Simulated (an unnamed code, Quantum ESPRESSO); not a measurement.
# RbPbCl3 (Pm-3m): third-order response

Which lines does RbPbCl3 (Pm-3m) show in Raman and infrared spectra?

Method: DFT LDA, scalar-relativistic, plane waves, PseudoDojo norm-conserving pseudopotentials, in Quantum ESPRESSO 8.0 development, patched.

## 1. Set-up

It takes space group Pm-3m (No. 221, cubic). Conventional cell: a = 5.723 Å, b = 5.723 Å, c = 5.723 Å, α = 90.00°, β = 90.00°, γ = 90.00°. Rb has 12 Cl at 4.05 Å nearest. Nearest to Pb lie 6 Cl at 2.86 Å. Nearest to Cl lie 2 Pb at 2.86 Å and 4 Rb at 4.05 Å. Farther neighbours and most contacts between anions are not listed.

## 2. A first look

A cheap run with smearing and empty bands tells whether the crystal has a gap, which decides between fixed occupations and smearing later on.

Input file probe.in:

```
 &control
    calculation='scf',
    prefix='x',
    outdir='./tmp',
    pseudo_dir='./pseudo',
    tprnfor=.true.,
    tstress=.true.,
    verbosity='high',
 /
 &system
    ibrav=0,
    nat=5,
    ntyp=3,
    ecutwfc=48.0,
    occupations='smearing',
    smearing='gaussian',
    degauss=0.01,
 /
 &electrons
    conv_thr=1.0d-07,
    mixing_beta=0.7,
    electron_maxstep=100,
 /
ATOMIC_SPECIES
 Rb     85.4678  Rb.upf
 Pb    207.2000  Pb.upf
 Cl     35.4500  Cl.upf
CELL_PARAMETERS angstrom
     5.723076000    0.000000000    0.000000000
     0.000000000    5.723076000    0.000000000
     0.000000000    0.000000000    5.723076000
ATOMIC_POSITIONS crystal
 Rb     0.500000000   0.500000000   0.500000000
 Pb     0.000000000   0.000000000   0.000000000
 Cl     0.500000000   0.000000000   0.000000000
 Cl     0.000000000   0.500000000   0.000000000
 Cl     0.000000000   0.000000000   0.500000000
K_POINTS automatic
 4 4 4 0 0 0
```

Command:

```console
$ OMP_NUM_THREADS=1 mpirun -n 4 pw.x -nk 4 -in probe.in > probe.out
```

Log:

```text
[banners, grids, parts of the stress and lines that vanish by symmetry left out]
Program PWSCF v.8.0dev
     Message from routine setup:
     using ibrav=0 with symmetry is DISCOURAGED, use correct ibrav instead
[...]
kinetic-energy cutoff     =      48.0000  Ry
     charge density cutoff     =     192.0000  Ry
     scf convergence threshold =      1.0E-07
[...]
Exchange-correlation= SLA-PW-NOGX-NOGC
                           (   1   4   0   0   0   0   0)
[...]
48 Sym. Ops., with inversion, found
[...]
(     0          1          0      )
                  (     0          0          1      )
[...]
(  0.0000000  1.0000000  0.0000000 )
                  (  0.0000000  0.0000000  1.0000000 )
[...]
(     0         -1          0      )
                  (     0          0          1      )
[...]
( -1.0000000  0.0000000  0.0000000 )
                  (  0.0000000  1.0000000  0.0000000 )
[...]
number of k points=    10  Gaussian smearing, width (Ry)=  0.0100
[...]
End of self-consistent calculation
[...]
the Fermi energy is     3.1127 ev
!    total energy              =    -293.63365837 Ry
[...]
convergence has been achieved in   7 iterations
[...]
atom    1 type  1   force =     0.00000000    0.00000000    0.00000000
     atom    2 type  2   force =     0.00000000    0.00000000    0.00000000
     atom    3 type  3   force =     0.00000000    0.00000000    0.00000000
     atom    4 type  3   force =     0.00000000    0.00000000    0.00000000
     atom    5 type  3   force =     0.00000000    0.00000000    0.00000000
[...]
Total force =     0.000000     Total SCF correction =     0.000000
[...]
total   stress  (Ry/bohr**3)                   (kbar)     P=      -26.49
[...]
XML data file, charge density, pseudopotentials, collected wavefunctions

   JOB DONE.
```

It took 8.4 s on 4 MPI ranks of Arm Neoverse V1, shared host.

Numbers from this step:

| Property | Result |
| --- | --- |
| volume per atom | 37.49 Å³ |
| pressure | -2.649 GPa |
| gap on the k-mesh | 2.013 eV |

A gap of 2.0 eV opens on this mesh, so the crystal is taken as an insulator; the start stands at -2.6 GPa.

## 3. Relaxing the cell and atoms

The harmonic expansion starts where the forces on the atoms vanish, and stress shifts the frequencies, so cell and atoms are relaxed with tight thresholds.

relax.in, as its differences from probe.in of step 2:

```diff
@@ -1,3 +1,3 @@
  &control
-    calculation='scf',
+    calculation='vc-relax',
     prefix='x',
@@ -7,3 +7,5 @@
     tstress=.true.,
-    verbosity='high',
+    forc_conv_thr=2.0d-05,
+    etot_conv_thr=1.0d-07,
+    nstep=40,
  /
@@ -14,10 +16,14 @@
     ecutwfc=48.0,
-    occupations='smearing',
-    smearing='gaussian',
-    degauss=0.01,
+    occupations='fixed',
+    nbnd=24,
  /
  &electrons
-    conv_thr=1.0d-07,
+    conv_thr=1.0d-11,
     mixing_beta=0.7,
     electron_maxstep=100,
+ /
+ &ions
+ /
+ &cell
+    press_conv_thr=0.2,
  /
```

Command:

```console
$ OMP_NUM_THREADS=1 mpirun -n 4 pw.x -nk 4 -in relax.in > relax.out
```

Log:

```text
[banners, grids, parts of the stress and lines that vanish by symmetry left out]
[banner, memory and clock lines left out]
Program PWSCF v.8.0dev

[...]
kinetic-energy cutoff     =      48.0000  Ry
     charge density cutoff     =     192.0000  Ry
     scf convergence threshold =      1.0E-11
[...]
energy convergence thresh.=      1.0E-07
     force convergence thresh. =      2.0E-05
     press convergence thresh. =      2.0E-01
     Exchange-correlation= SLA-PW-NOGX-NOGC
                           (   1   4   0   0   0   0   0)
[...]
48 Sym. Ops., with inversion, found
[...]
number of k points=    10
[...]
End of self-consistent calculation
[...]
highest occupied, lowest unoccupied level (ev):     2.4389    4.4518
!    total energy              =    -293.63365839 Ry
[...]
convergence has been achieved in  11 iterations
[...]
atom    1 type  1   force =     0.00000000    0.00000000    0.00000000
     atom    2 type  2   force =     0.00000000    0.00000000    0.00000000
     atom    3 type  3   force =     0.00000000    0.00000000    0.00000000
     atom    4 type  3   force =     0.00000000    0.00000000    0.00000000
     atom    5 type  3   force =     0.00000000    0.00000000    0.00000000
     Total force =     0.000000     Total SCF correction =     0.000000
[...]
total   stress  (Ry/bohr**3)                   (kbar)     P=      -26.48
[...]
number of bfgs steps    =   0
[...]
CELL_PARAMETERS (angstrom)
[...]
ATOMIC_POSITIONS (crystal)
Rb               0.5000000000        0.5000000000        0.5000000000
Pb               0.0000000000        0.0000000000        0.0000000000
Cl               0.5000000000        0.0000000000        0.0000000000
Cl               0.0000000000        0.5000000000        0.0000000000
[...]
New effective cutoffs (rho, wfc):  193.45   48.43
[...]
End of self-consistent calculation
[...]
highest occupied, lowest unoccupied level (ev):     2.6211    4.5860
!    total energy              =    -293.63656960 Ry
[...]
convergence has been achieved in   7 iterations
[...]
atom    1 type  1   force =     0.00000000    0.00000000    0.00000000
     atom    2 type  2   force =     0.00000000    0.00000000    0.00000000
     atom    3 type  3   force =     0.00000000    0.00000000    0.00000000
     atom    4 type  3   force =     0.00000000    0.00000000    0.00000000
     atom    5 type  3   force =     0.00000000    0.00000000    0.00000000
     Total force =     0.000000     Total SCF correction =     0.000000
[...]
total   stress  (Ry/bohr**3)                   (kbar)     P=      -23.87
[...]
number of bfgs steps    =   1
[...]
WARNING: bfgs curvature condition failed, Theta= 0.896
[...]
CELL_PARAMETERS (angstrom)
[...]
ATOMIC_POSITIONS (crystal)
[...]
New effective cutoffs (rho, wfc):  196.10   49.09
[...]
End of self-consistent calculation
[...]
highest occupied, lowest unoccupied level (ev):     2.9031    4.7914
!    total energy              =    -293.64030529 Ry
[...]
convergence has been achieved in   9 iterations
[...]
atom    1 type  1   force =     0.00000000    0.00000000    0.00000000
     atom    2 type  2   force =     0.00000000    0.00000000    0.00000000
     atom    3 type  3   force =     0.00000000    0.00000000    0.00000000
[...]
total   stress  (Ry/bohr**3)                   (kbar)     P=      -12.56
[...]
number of bfgs steps    =   3
[...]
CELL_PARAMETERS (angstrom)
[...]
ATOMIC_POSITIONS (crystal)
[...]
New effective cutoffs (rho, wfc):  206.54   51.70
[...]
End of self-consistent calculation
[...]
highest occupied, lowest unoccupied level (ev):     4.0601    5.6085
!    total energy              =    -293.64678800 Ry
[...]
convergence has been achieved in  10 iterations
[...]
Total force =     0.000000     Total SCF correction =     0.000000
[...]
total   stress  (Ry/bohr**3)                   (kbar)     P=        0.15
[...]
number of bfgs steps    =   4
[...]
CELL_PARAMETERS (angstrom)
[...]
ATOMIC_POSITIONS (crystal)
[...]
New effective cutoffs (rho, wfc):  206.47   51.68
[...]
End of self-consistent calculation
[...]
highest occupied, lowest unoccupied level (ev):     4.0514    5.6025
!    total energy              =    -293.64678830 Ry
[...]
convergence has been achieved in   7 iterations
[...]
Total force =     0.000000     Total SCF correction =     0.000000
[...]
total   stress  (Ry/bohr**3)                   (kbar)     P=       -0.01
[...]
number of bfgs steps    =   5
[...]
small trust_radius: resetting bfgs history
[...]
CELL_PARAMETERS (angstrom)
[...]
ATOMIC_POSITIONS (crystal)
[...]
New effective cutoffs (rho, wfc):  206.47   51.68
[...]
End of self-consistent calculation
[...]
highest occupied, lowest unoccupied level (ev):     4.0515    5.6026
!    total energy              =    -293.64678830 Ry
[...]
convergence has been achieved in   3 iterations
[...]
atom    3 type  3   force =     0.00000000    0.00000000    0.00000000
     atom    4 type  3   force =     0.00000000    0.00000000    0.00000000
     atom    5 type  3   force =     0.00000000    0.00000000    0.00000000
     Total force =     0.000000     Total SCF correction =     0.000000
[...]
total   stress  (Ry/bohr**3)                   (kbar)     P=       -0.01
[...]
bfgs converged in   7 scf cycles and   6 bfgs steps
[...]
End of BFGS Geometry Optimization
     Final enthalpy           =    -293.6467883034 Ry
     File ./tmp/x.bfgs deleted, as requested
[...]
CELL_PARAMETERS (angstrom)
[...]
ATOMIC_POSITIONS (crystal)
[...]
Cl               0.0000000000        0.5000000000        0.0000000000
Cl               0.0000000000        0.0000000000        0.5000000000
[...]
Final scf calculation at the relaxed structure.
[...]
kinetic-energy cutoff     =      48.0000  Ry
     charge density cutoff     =     192.0000  Ry
     scf convergence threshold =      1.0E-13
[...]
press convergence thresh. =      2.0E-01
     Exchange-correlation= SLA-PW-NOGX-NOGC
                           (   1   4   0   0   0   0   0)
[...]
48 Sym. Ops., with inversion, found
[...]
number of k points=    10
[...]
End of self-consistent calculation
[...]
highest occupied, lowest unoccupied level (ev):     4.0518    5.6025
!    total energy              =    -293.64555132 Ry
[...]
convergence has been achieved in  12 iterations
[...]
atom    1 type  1   force =     0.00000000    0.00000000    0.00000000
     atom    2 type  2   force =     0.00000000    0.00000000    0.00000000
     atom    3 type  3   force =     0.00000000    0.00000000    0.00000000
     atom    4 type  3   force =     0.00000000    0.00000000    0.00000000
     atom    5 type  3   force =     0.00000000    0.00000000    0.00000000
     Total force =     0.000000     Total SCF correction =     0.000000
[...]
total   stress  (Ry/bohr**3)                   (kbar)     P=       -1.80
[...]
XML data file, charge density, pseudopotentials, collected wavefunctions
```

The job ended after 61 s (4 MPI ranks; 4.1 min of CPU time).

The steps of the relaxation:

| step | energy less that of the first step (eV) | largest force (eV/Å) | pressure (GPa) | volume (Å³) |
| --- | --- | --- | --- | --- |
| 1 | 0.0000 | 0.0000 | -2.65 | 187.45 |
| 2 | -0.0396 | 0.0000 | -2.39 | 184.93 |
| 3 | -0.0904 | 0.0000 | -1.96 | 181.20 |
| 4 | -0.1461 | 0.0000 | -1.26 | 175.68 |
| 5 | -0.1786 | 0.0000 | 0.01 | 167.63 |
| 6 | -0.1786 | 0.0000 | 0.00 | 167.72 |
| 7 | -0.1786 | 0.0000 | 0.00 | 167.72 |
| 8 | -0.1618 | 0.0000 | -0.18 | 167.72 |

| conventional cell, symmetrised | before | after | change |
| --- | --- | --- | --- |
| a (Å) | 5.723 | 5.515 | -3.6 % |
| b (Å) | 5.723 | 5.515 | -3.6 % |
| c (Å) | 5.723 | 5.515 | -3.6 % |
| volume (Å³/atom) | 37.49 | 33.54 | -10.5 % |

Final coordinates:

```
CELL_PARAMETERS angstrom
5.51481 0.00000 0.00000
0.00000 5.51481 0.00000
0.00000 0.00000 5.51481
ATOMIC_POSITIONS crystal
Rb 0.50000 0.50000 0.50000
Pb 0.00000 0.00000 0.00000
Cl 0.50000 0.00000 0.00000
Cl 0.00000 0.50000 0.00000
Cl 0.00000 0.00000 0.50000
```

The last row of the table of steps is pw.x's closing run on a basis chosen anew for the final cell, so its energy can jump.

Read from the output:

| Quantity | Value |
| --- | --- |
| volume per atom | 33.54 Å³ |
| pressure | -0.1800 GPa |
| gap on the k-mesh | 1.551 eV |

The volume changes by -10.5 % from the cell with which this run began.

## 4. Relaxation

A variable-cell run keeps the plane waves of its start, so its end shows a stress on a fresh basis; a second run from that cell removes it.

Changes to relax.in since step 3:

```diff
@@ -34,5 +34,5 @@
 CELL_PARAMETERS angstrom
-     5.723076000    0.000000000    0.000000000
-     0.000000000    5.723076000    0.000000000
-     0.000000000    0.000000000    5.723076000
+     5.514805770    0.000000000    0.000000000
+     0.000000000    5.514805770    0.000000000
+     0.000000000    0.000000000    5.514805770
 ATOMIC_POSITIONS crystal
```

Log:

```text
[banners, grids, parts of the stress and lines that vanish by symmetry left out]
[banner, memory and clock lines left out]
Program PWSCF v.8.0dev

[...]
kinetic-energy cutoff     =      48.0000  Ry
     charge density cutoff     =     192.0000  Ry
     scf convergence threshold =      1.0E-11
[...]
energy convergence thresh.=      1.0E-07
     force convergence thresh. =      2.0E-05
     press convergence thresh. =      2.0E-01
     Exchange-correlation= SLA-PW-NOGX-NOGC
                           (   1   4   0   0   0   0   0)
[...]
48 Sym. Ops., with inversion, found
[...]
number of k points=    10
[...]
End of self-consistent calculation
[...]
highest occupied, lowest unoccupied level (ev):     4.0518    5.6025
!    total energy              =    -293.64555132 Ry
[...]
convergence has been achieved in  10 iterations
[...]
atom    1 type  1   force =     0.00000000    0.00000000    0.00000000
     atom    2 type  2   force =     0.00000000    0.00000000    0.00000000
     atom    3 type  3   force =     0.00000000    0.00000000    0.00000000
     atom    4 type  3   force =     0.00000000    0.00000000    0.00000000
     atom    5 type  3   force =     0.00000000    0.00000000    0.00000000
     Total force =     0.000000     Total SCF correction =     0.000000
[...]
total   stress  (Ry/bohr**3)                   (kbar)     P=       -1.80
[...]
number of bfgs steps    =   0
[...]
CELL_PARAMETERS (angstrom)
[...]
ATOMIC_POSITIONS (crystal)
Rb               0.5000000000        0.5000000000        0.5000000000
Pb               0.0000000000        0.0000000000        0.0000000000
Cl               0.5000000000        0.0000000000        0.0000000000
Cl               0.0000000000        0.5000000000        0.0000000000
[...]
New effective cutoffs (rho, wfc):  192.04   48.01
[...]
End of self-consistent calculation
[...]
highest occupied, lowest unoccupied level (ev):     4.0663    5.6125
!    total energy              =    -293.64556300 Ry
[...]
convergence has been achieved in   5 iterations
[...]
atom    1 type  1   force =     0.00000000    0.00000000    0.00000000
     atom    2 type  2   force =     0.00000000    0.00000000    0.00000000
     atom    3 type  3   force =     0.00000000    0.00000000    0.00000000
     atom    4 type  3   force =     0.00000000    0.00000000    0.00000000
     atom    5 type  3   force =     0.00000000    0.00000000    0.00000000
     Total force =     0.000000     Total SCF correction =     0.000000
[...]
total   stress  (Ry/bohr**3)                   (kbar)     P=       -1.51
[...]
number of bfgs steps    =   1
[...]
WARNING: bfgs curvature condition failed, Theta= 0.955
[...]
CELL_PARAMETERS (angstrom)
[...]
ATOMIC_POSITIONS (crystal)
[...]
New effective cutoffs (rho, wfc):  192.22   48.06
[...]
End of self-consistent calculation
[...]
highest occupied, lowest unoccupied level (ev):     4.0879    5.6274
!    total energy              =    -293.64557665 Ry
[...]
convergence has been achieved in   7 iterations
[...]
atom    1 type  1   force =     0.00000000    0.00000000    0.00000000
     atom    2 type  2   force =     0.00000000    0.00000000    0.00000000
     atom    3 type  3   force =     0.00000000    0.00000000    0.00000000
     atom    4 type  3   force =     0.00000000    0.00000000    0.00000000
[...]
Total force =     0.000000     Total SCF correction =     0.000000
[...]
total   stress  (Ry/bohr**3)                   (kbar)     P=       -1.07
[...]
number of bfgs steps    =   2
[...]
CELL_PARAMETERS (angstrom)
[...]
ATOMIC_POSITIONS (crystal)
[...]
New effective cutoffs (rho, wfc):  192.49   48.12
[...]
End of self-consistent calculation
[...]
highest occupied, lowest unoccupied level (ev):     4.1206    5.6499
!    total energy              =    -293.64558836 Ry
[...]
convergence has been achieved in   7 iterations
[...]
Total force =     0.000000     Total SCF correction =     0.000000
[...]
total   stress  (Ry/bohr**3)                   (kbar)     P=       -0.41
[...]
number of bfgs steps    =   3
[...]
CELL_PARAMETERS (angstrom)
[...]
ATOMIC_POSITIONS (crystal)
[...]
New effective cutoffs (rho, wfc):  192.65   48.16
[...]
End of self-consistent calculation
[...]
highest occupied, lowest unoccupied level (ev):     4.1405    5.6637
!    total energy              =    -293.64559032 Ry
[...]
convergence has been achieved in   7 iterations
[...]
Total force =     0.000000     Total SCF correction =     0.000000
[...]
total   stress  (Ry/bohr**3)                   (kbar)     P=        0.00
[...]
number of bfgs steps    =   4
[...]
small trust_radius: resetting bfgs history
[...]
CELL_PARAMETERS (angstrom)
[...]
ATOMIC_POSITIONS (crystal)
[...]
New effective cutoffs (rho, wfc):  192.65   48.16
[...]
End of self-consistent calculation
[...]
highest occupied, lowest unoccupied level (ev):     4.1405    5.6637
!    total energy              =    -293.64559032 Ry
[...]
convergence has been achieved in   2 iterations
[...]
atom    3 type  3   force =     0.00000000    0.00000000    0.00000000
     atom    4 type  3   force =     0.00000000    0.00000000    0.00000000
     atom    5 type  3   force =     0.00000000    0.00000000    0.00000000
     Total force =     0.000000     Total SCF correction =     0.000000
[...]
total   stress  (Ry/bohr**3)                   (kbar)     P=        0.00
[...]
bfgs converged in   6 scf cycles and   5 bfgs steps
[...]
End of BFGS Geometry Optimization
     Final enthalpy           =    -293.6455903197 Ry
     File ./tmp/x.bfgs deleted, as requested
[...]
CELL_PARAMETERS (angstrom)
[...]
ATOMIC_POSITIONS (crystal)
[...]
Cl               0.0000000000        0.5000000000        0.0000000000
Cl               0.0000000000        0.0000000000        0.5000000000
[...]
Final scf calculation at the relaxed structure.
[...]
kinetic-energy cutoff     =      48.0000  Ry
     charge density cutoff     =     192.0000  Ry
     scf convergence threshold =      1.0E-13
[...]
press convergence thresh. =      2.0E-01
     Exchange-correlation= SLA-PW-NOGX-NOGC
                           (   1   4   0   0   0   0   0)
[...]
48 Sym. Ops., with inversion, found
[...]
number of k points=    10
[...]
End of self-consistent calculation
[...]
highest occupied, lowest unoccupied level (ev):     4.1405    5.6637
!    total energy              =    -293.64548564 Ry
[...]
convergence has been achieved in  12 iterations
[...]
atom    1 type  1   force =     0.00000000    0.00000000    0.00000000
     atom    2 type  2   force =     0.00000000    0.00000000    0.00000000
     atom    3 type  3   force =     0.00000000    0.00000000    0.00000000
     atom    4 type  3   force =     0.00000000    0.00000000    0.00000000
     atom    5 type  3   force =     0.00000000    0.00000000    0.00000000
     Total force =     0.000000     Total SCF correction =     0.000000
[...]
total   stress  (Ry/bohr**3)                   (kbar)     P=       -0.15
[...]
XML data file, charge density, pseudopotentials, collected wavefunctions
```

It took 44 s on 4 MPI ranks.

Relaxation path:

| step | energy less that of the first step (eV) | largest force (eV/Å) | pressure (GPa) | volume (Å³) |
| --- | --- | --- | --- | --- |
| 1 | 0.0000 | 0.0000 | -0.18 | 167.72 |
| 2 | -0.0002 | 0.0000 | -0.15 | 167.57 |
| 3 | -0.0003 | 0.0000 | -0.11 | 167.34 |
| 4 | -0.0005 | 0.0000 | -0.04 | 166.99 |
| 5 | -0.0005 | 0.0000 | 0.00 | 166.78 |
| 6 | -0.0005 | 0.0000 | 0.00 | 166.78 |
| 7 | 0.0009 | 0.0000 | -0.01 | 166.78 |

| conventional cell, symmetrised | before | after | change |
| --- | --- | --- | --- |
| a (Å) | 5.515 | 5.504 | -0.2 % |
| b (Å) | 5.515 | 5.504 | -0.2 % |
| c (Å) | 5.515 | 5.504 | -0.2 % |
| volume (Å³/atom) | 33.54 | 33.36 | -0.6 % |

Final coordinates:

```cif
data_structure
_symmetry_space_group_name_H-M 'P 1'
_symmetry_Int_Tables_number 1
_cell_length_a 5.5045
_cell_length_b 5.5045
_cell_length_c 5.5045
_cell_angle_alpha 90.000
_cell_angle_beta 90.000
_cell_angle_gamma 90.000
_cell_volume 166.78
loop_
_atom_site_label
_atom_site_type_symbol
_atom_site_fract_x
_atom_site_fract_y
_atom_site_fract_z
_atom_site_occupancy
Rb1 Rb 0.50000 0.50000 0.50000 1
Pb2 Pb 0.00000 0.00000 0.00000 1
Cl3 Cl 0.50000 0.00000 0.00000 1
Cl4 Cl 0.00000 0.50000 0.00000 1
Cl5 Cl 0.00000 0.00000 0.50000 1
```

The last row of the table of steps is pw.x's closing run on a basis chosen anew for the final cell, so its energy can jump.

Numbers from this step:

| Property | Result |
| --- | --- |
| volume per atom | 33.36 Å³ |
| pressure | -0.015 GPa |
| gap on the k-mesh | 1.523 eV |

The volume changes by -0.6 % from the cell with which this run began.

(Continued in part 2 of 3.)

[Host names and launcher messages were left out of these logs when they were recorded.]

[Logs are printed without paths, hosts, clocks, repeated set-up lines and the standing remarks that a program may print on its own settings, such as how far it seeks lower states.]

[Hosts, paths, dates, database ids (printed as entryN), source tags and the programs' standing remarks are cut or masked in the printed files.]
